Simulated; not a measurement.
# Bilayer CoSI: surface electronic structure, part 2 of 3

How far below the vacuum do the levels of bilayer CoSI lie, and where along the normal do they sit? Spin–orbit coupling is left out of the bands unless a step names it.

DFT, LDA, plane-wave PAW, default files, scalar-relativistic.

So far, work function, upper face (eV): step 3 (relaxing the atoms) 5.98.

### Step 4. Layer-resolved bands, DOS and potential (continued)

A(k,E), bottom over k along the path and E. Zero: Fermi level.

Ten even steps from '_' (0.06 eV⁻¹) to '@' (4.25 eV⁻¹), each cell a mean:
```
........__........::--==**++--::............................
....::::::....::==++**++==++****++====----------::::::::....
--------==++++==------......::::--------==++******++--::----
....::--====--------::::::::::--::::--------::::::==++::....
======--::::------............::--::::::....______..::======
++++============================++**++==--::....::----==++++
####****##########**##%%@@%%##****##%%@@@@@@%%%%%%******####
@@@@@@%%##****++++++++**##**++++++======++##%%%%%%%%@@@@@@@@
........::::------==##@@@@@@%%==----::::::..................
........::==----++%%%%--::--##%%##++++::::::::::::::........
....::----::--====++::::::::::==--==++++==::::::::::........
========------::==::__________..--::::++##%%**++++++========
--::::::::::----::..____________::--::::--==##%%##==--------
++==--::::--==========--------==========--======++**======++
::::::::======++====++**##**++====++::............----::::::
..::--**==::==::....----------::..::==............::++--::..
..::++----++--::----..______..----::--**--::..........++::..
++++::::--==----..______________..----::--::..____....::++++
++----++==--::::::::............::::::::..::::::::::::..::++
==++++--..__________....::::....______::--::..____....--====
__..____________________________________..----------==--..__
____________________________________________::::::....______
```
Columns: k along the path (Å⁻¹) from 0 to 2.79; rows upwards: E (eV) from -7.7 to 1.61.

Peaks of A(k,E) at the labelled points: for each region the eleven nearest the zero at most, each over 6 % of that point's highest, and the highest may be left out; weight and spread sum the levels within three half widths or 0.3 eV, so near peaks share levels. Peaks of the spectral function, the first 40 of 120 rows:

```
point  weight on  E (eV)  A (1/eV)  weight near the peak  rms spread of levels (eV)
    K      total    -6.6     7.318                     6                       0.22
    K      total   -6.08     8.186                     6                      0.164
    K      total   -4.82     5.103                     2                          0
    K      total   -4.26     5.829                     4                      0.158
    K      total   -3.96     5.945                     4                      0.158
    K      total   -3.24     11.96                     6                      0.056
    K      total    -2.4     5.196                     2                          0
    K      total   -1.34     13.29                    10                       0.18
    K      total   -0.56     7.494                     6                      0.226
    K      total    0.68       8.9                     4                      0.009
    K      total    1.56      4.62                     2                          0
    K        top    -6.6     1.183                 0.965                      0.224
    K        top   -6.08     1.553                 1.045                      0.156
    K        top   -4.82     2.745                 1.186                          0
    K        top   -4.26       1.6                 0.956                      0.158
    K        top   -3.96     1.565                 0.956                      0.158
    K        top   -3.26     4.883                 2.497                      0.058
    K        top    -2.4     3.706                  1.58                          0
    K        top   -1.22     7.399                   3.9                      0.087
    K        top   -0.58     3.874                 2.222                      0.152
    K        top    0.68     4.181                 1.883                      0.009
    K        top    1.56     2.247                 0.978                          0
    K     middle    -6.7     3.375                 1.962                      0.091
    K     middle   -6.62     3.355                 2.483                      0.199
    K     middle   -6.06     3.523                  2.13                      0.136
    K     middle   -4.82     1.012                 0.344                          0
    K     middle   -4.26       2.1                 1.088                       0.13
    K     middle   -3.24     3.802                 1.954                      0.056
    K     middle   -2.42     0.645                 0.202                          0
    K     middle   -1.42     1.536                 0.805                        0.1
    K     middle   -0.94     0.993                 0.782                      0.262
    K     middle    0.68     2.028                 0.929                      0.009
    K     middle    1.56     0.919                 0.398                          0
    K     bottom   -5.84     3.053                  2.49                      0.187
    K     bottom   -4.82     1.196                 0.418                          0
    K     bottom   -4.24     1.919                 1.795                      0.147
    K     bottom   -3.96      3.02                 1.795                      0.147
    K     bottom   -3.22     2.615                 1.192                      0.043
    K     bottom    -2.4      0.67                 0.163                          0
    K     bottom    -1.4     6.377                 2.982                      0.041
```

The DOS has structure finer than the step of the table below, so its rows give means over 1 eV, whole bins alone (the curve runs from -17.9 to 4.72 eV). Peaks (eV: height): total -4.2: 9.08, -3.3: 7.92, -1.3: 13.8, 1.3: 6.40; Co 3d -4.2: 3.13, -1.3: 12.1; I 5p -6.2: 2.33, -5.3: 2.59, -4.2: 2.11, -3.2: 2.15; S 3p -6.2: 1.74, -4.2: 3.49, -3.3: 3.13, 1.3: 2.07; S 3s -13.1: 3.85, -12.5: 5.00.

* holds the states left over by the projection beside any projected weight of its own. Table of DOS by E, zero at the Fermi level; means over each step; 7 of 8 lines; values in states/eV/cell:

```csv
E (eV),total,Co 3d,I 5p,S 3p,S 3s,Co 4s,Co 4p*
-17,0,0,0,0,0,0,0
-16,0.400,6.5e-4,0.00669,0.00742,0.0534,0.0925,2.6e-4
-15,1.55,0.00845,0.0484,0.0387,0.168,0.207,0.00205
-14,2.20,0.0337,0.0454,0.0377,0.217,0.0735,0.00343
-13,2.86,0.110,0.0759,0.0201,2.11,0.117,0.00405
-12,0.996,0.0444,0.0168,0.0101,0.794,0.0337,0.00152
-11,0,0,0,0,0,0,0
-10,0,0,0,0,0,0,0
-9,0,0,0,0,0,0,0
-8,0.0236,0.00132,0.0148,0.00438,4.7e-4,0.00240,1.7e-4
-7,2.11,0.138,1.22,0.475,0.0465,0.185,0.0195
-6,3.28,0.335,1.64,0.991,0.0770,0.149,0.0374
-5,3.70,0.601,1.81,0.978,0.0717,0.113,0.0663
-4,5.84,1.98,1.52,2.10,0.0286,0.0821,0.0924
-3,5.78,1.95,1.57,2.02,0.0447,0.0518,0.117
-2,4.03,2.47,0.702,0.696,0.0258,0.0262,0.0926
-1,9.47,7.32,0.907,0.911,0.0393,0.0811,0.190
0,3.76,1.99,0.560,0.992,0.0595,0.0264,0.108
1,5.36,2.30,1.16,1.64,0.0514,0.0218,0.168
2,0.646,0.253,0.153,0.221,0.00123,0.00120,0.0150
3,0.0724,9.9e-4,0.00159,0.00271,0.00128,0.0108,0.0545
4,1.92,0.0497,0.0799,0.0955,0.0151,0.323,1.35
```

This run's widths, added to any smearing of the DOS itself: Gaussian 0.1 eV, Lorentzian 0.2 eV plus 0.03 an eV of depth. The intensity by binding energy, zero at the Fermi level; values in % of the maximum within 13 eV:

```
binding energy (eV)  21.2 eV  40.8 eV  1486.7 eV  2150 eV  5950 eV
                 -1     2.18     1.36       1.79     2.09     1.80
                  0     23.0     13.9       17.2     19.3     14.9
                  1     94.5     79.9       86.6     91.5     59.6
                  2     45.1     26.1       35.0     41.0     35.1
                  3     84.2     29.4       54.0     70.2     73.7
                  4     79.5     26.4       51.1     66.9     71.2
                  5     59.5     11.5       38.4     57.9     76.7
                  6     51.8     7.28       33.5     52.1     71.3
                  7     36.0     4.49       23.7     38.1     53.9
                  8     4.21    0.747       3.22     5.02     6.98
                  9     1.56    0.408       1.75     2.70     3.81
                 10    0.889    0.361       1.86     2.90     4.19
                 11    0.591    0.535       3.33     5.21     7.47
                 12        -     2.72       16.7     25.8     34.2
                 13        -     4.73       43.2     68.3     96.8
                 14        -     1.90       35.7     62.6      124
                 15        -     1.16       23.0     40.4     79.6
                 16        -    0.471       8.23     14.3     27.5
                 17        -    0.161       2.00     3.41     6.30
```

Maxima picked by a test of local sharpness, so broad peaks and shoulders can be missing; peaks within 0.45 eV of a curve's cut are left out. Valence peaks, by row:

```
photon energy (eV)  binding energy (eV)  height (% of the maximum within 13 eV)  main shell  its share (%)
              21.2                  6.2                                   57.76        I 5p          67.52
              21.2                  5.2                                    60.7        I 5p          65.69
              21.2                  4.2                                   91.86        I 5p          41.64
              21.2                  3.2                                   90.87        S 3p          41.46
              21.2                  2.4                                   62.31        I 5p          37.93
              21.2                  1.2                                     100       Co 3d          70.45
              40.8                 12.5                                   7.942        S 3s          76.76
              40.8                  6.2                                   7.941       Co 3d          49.25
              40.8                 4.15                                   29.09       Co 3d          80.35
              40.8                 3.15                                    29.7       Co 3d          80.36
              40.8                  2.3                                   28.75       Co 3d          87.82
              40.8                 1.25                                     100       Co 3d          97.76
              1487                 14.1                                    36.4        I 5s          76.41
              1487                13.05                                   43.47        S 3s          73.45
              1487                12.55                                   49.51        S 3s          80.07
              1487                  6.2                                   36.62        I 5p          65.49
              1487                 5.25                                   40.06        I 5p          62.87
              1487                  4.2                                   58.93        I 5p          40.74
              1487                  3.2                                   57.12        I 5p          40.22
              1487                 2.35                                   44.21       Co 3d          48.64
              1487                 1.25                                     100       Co 3d             84
              2150                 14.1                                   64.12        I 5s          79.69
              2150                13.05                                   68.91        S 3s          70.76
              2150                12.55                                   76.11        S 3s          78.09
              2150                  6.2                                   57.05        I 5p          73.34
              2150                 5.25                                   61.64        I 5p          71.58
              2150                 4.25                                   77.51        I 5p           54.8
              2150                  3.2                                   74.66        I 5p          54.08
              2150                 2.35                                   54.35        I 5p          47.33
              2150                 1.25                                     100       Co 3d          74.77
              5950                14.15                                   127.7        I 5s          87.88
              5950                 13.1                                   99.14        S 3s          57.36
              5950                12.55                                     100        S 3s          67.73
              5950                  6.2                                   77.93        I 5p          82.87
              5950                 5.25                                   83.82        I 5p          81.87
              5950                 4.25                                   83.13        I 5p          79.35
              5950                  3.2                                   78.77        I 5p          80.24
              5950                 0.95                                    60.5        I 5p          65.71
```

From the Fermi level. Planar mean, electrostatic potential against z:

z (Å), planar mean, electrostatic potential (eV) and a bar from the least value:
```
        0        5.1 ############################
        1        4.3 ###########################
        2        4.1 ###########################
        3        4.1 ###########################
        4        4.1 ###########################
        5        4.1 ###########################
        6        4.0 ##########################
        7        1.6 ######################
        8       -4.5 ###########
        9       -6.4 ########
       10      -10.9 
       11       -4.6 ###########
       12        0.4 ####################
       13       -4.5 ###########
       14       -8.5 ####
       15       -9.4 ###
       16       -1.1 #################
       17        5.6 #############################
       18        6.0 ##############################
       19        6.0 ##############################
       20        6.0 ##############################
       21        6.0 ##############################
       22        6.0 ##############################
       23        5.5 #############################
```

The intensity has structure finer than the step of the table below, so its rows give means over 1 eV, whole bins alone (the curve runs from -17.9 to 1.43 eV). Peaks (eV: height): S K-beta -3.3: 99.9; S K-beta, E along x -4.2: 113; S K-beta, E along y -4.2: 113; S K-beta, E along z -6.4: 46.0, -3.2: 94.1, -0.5: 73.5; S L2,3 -12.6: 99.5.

Shapes are the site's partial DOS without matrix elements, which overweights lines from ligand s bands. Table of intensity by emission energy less the core level's binding energy, zero at the Fermi level; means over each step; values in % of the unpolarised maximum:

```csv
emission energy less the core level's binding energy (eV),S K-beta,"S K-beta, E along x","S K-beta, E along y","S K-beta, E along z","S L2,3",Co L-alpha
-17,0.502,0.422,0.422,0.661,1.10,0.119
-16,1.01,0.691,0.691,1.64,4.08,0.173
-15,1.93,1.37,1.37,3.05,9.79,0.338
-14,2.06,1.77,1.76,2.65,21.6,0.700
-13,1.71,1.35,1.35,2.43,83.0,1.28
-12,1.47,1.20,1.20,2.01,40.3,0.839
-11,1.39,1.35,1.35,1.46,4.18,0.398
-10,1.88,1.89,1.89,1.87,1.56,0.420
-9,3.11,3.12,3.11,3.09,0.869,0.571
-8,7.56,7.25,7.24,8.18,0.750,1.03
-7,27.4,26.1,26.0,30.2,2.61,3.05
-6,47.0,50.6,50.6,39.6,4.04,6.13
-5,60.5,68.8,68.8,43.8,3.61,12.5
-4,93.1,107,107,65.0,1.73,25.6
-3,87.7,87.1,87.1,88.9,2.36,29.3
-2,46.0,39.0,39.0,59.8,1.47,45.8
-1,42.8,34.7,34.7,58.9,2.05,80.4
0,25.6,14.3,14.3,47.2,1.27,21.7
```

Sums over each group's atoms; left-over states aren't shared out by site. Site centres, by row:

```
       group  element  shell  occupied states  centre of occupied part (eV)  centre up to the window's top (eV)
     layer 1        S     3s            1.849                        -11.89                              -11.52
     layer 1        S     3p            4.337                        -3.342                              -2.309
     layer 2       Co     4s           0.6168                        -8.778                              -6.073
     layer 2       Co     3d             7.98                        -2.176                              -1.576
     layer 3        I     5s            1.917                        -13.65                               -13.4
     layer 3        I     5p            4.783                        -4.601                              -3.627
other layers        S     3s            1.847                        -12.46                              -12.02
other layers        S     3p            4.411                        -4.217                              -3.061
other layers       Co     4s           0.6076                        -9.135                              -4.301
other layers       Co     3d            8.003                         -2.28                              -1.724
other layers        I     5s            1.927                        -13.68                              -13.43
other layers        I     5p            5.032                          -4.3                              -3.569
```

The spectra weight each projected shell by its atomic cross section (Dirac–Hartree–Slater) and angular factor, for unpolarised light with the analyser at 60° from the beam. Broadening, on top of any smearing of the DOS itself: a Gaussian of 0.1 eV and a Lorentzian of 0.2 eV plus 0.03 times the binding energy (full widths), Fermi edge at 77 K. Each atom is damped by exp[−depth/(λ cos θ)], θ = 0° from the normal, λ from the universal curve. Curves are cut 10 eV under the photon energy, above any shell that the free atom's threshold puts out of reach, or at the lower edge of the window: 11.2 eV at 21.2 eV, 17.9 eV at 40.8 eV, 17.9 eV at 1486.7 eV, 17.9 eV at 2150 eV and 17.9 eV at 5950 eV. A star in tables and legends marks shells that hold the states left over by the projection (1.4 % of the filled ones), a stand-in for orbitals that the files don't project on. Dipole terms alone, which is rough above 3 keV; no background, satellites or final-state effects.

Share of each shell in the spectrum's area (%), by photon energy:

| shell | 21.2 eV | 40.8 eV | 1486.7 eV | 2150 eV | 5950 eV |
| --- | --- | --- | --- | --- | --- |
| S 3s | 0.0 | 4.5 | 15.5 | 16.9 | 15.7 |
| S 3p | 28.6 | 6.1 | 9.1 | 7.1 | 2.5 |
| Co 4s | 0.1 | 0.3 | 1.7 | 2.1 | 2.6 |
| Co 3d | 27.1 | 82.5 | 31.8 | 20.3 | 4.0 |
| I 5s | 0.0 | 0.6 | 14.0 | 18.5 | 32.1 |
| I 5p | 44.1 | 6.0 | 27.7 | 34.9 | 43.0 |

Cross sections used, in Mb an electron:

```
shell  21.2 eV  40.8 eV  1486.7 eV  2150 eV  5950 eV
 S 3s        -     0.21     9.8e-4   4.3e-4   3.4e-5
 S 3p      1.1     0.14     2.5e-4   8.0e-5   2.5e-6
Co 4s    0.043    0.056     3.4e-4   1.6e-4   1.8e-5
Co 3d     0.70      1.3     5.2e-4   1.3e-4   2.2e-6
 I 5s        -    0.050     9.6e-4   4.9e-4   7.1e-5
 I 5p      1.9     0.19     7.5e-4   3.7e-4   3.8e-5
```

Regions along c: top from 13.7 to 19.4 Å, middle from 10.1 to 13.5 Å, bottom from 4.2 to 9.9 Å.

The largest force component on a free atom is 0.136 eV/Å. The relaxation held a dispersion term that this run leaves out, so the two needn't agree; the term doesn't enter the levels. The starting moments died away, so the state found is non-magnetic. At the Fermi level the DOS is 2.97 states/eV a cell, and on the broadened curves Co 3d holds 51 % of the total there.

Cost of the run (SCF, states at listed k-points, fields at the nuclei and DOS, LDA, spin-polarised, CoSI, 6 atoms, k-mesh 12×12×1, cutoff 420 eV): 33 s of wall time on 4 threads of Intel Xeon 6975P-C (Granite Rapids), shared host.

(Part 2 of 3 ends here.)

[Logs are printed without paths, hosts, clocks, repeated set-up lines and the standing remarks that a program may print on its own settings, such as how far it seeks lower states.]

[Hosts, paths, dates, database ids (printed as entryN), source tags and the programs' standing remarks are cut or masked in the printed files.]

[Maps of the electrostatic potential energy from the program leave out the sawtooth potential of an applied field or a dipole correction, so their vacuum need not be flat; work functions include it.]
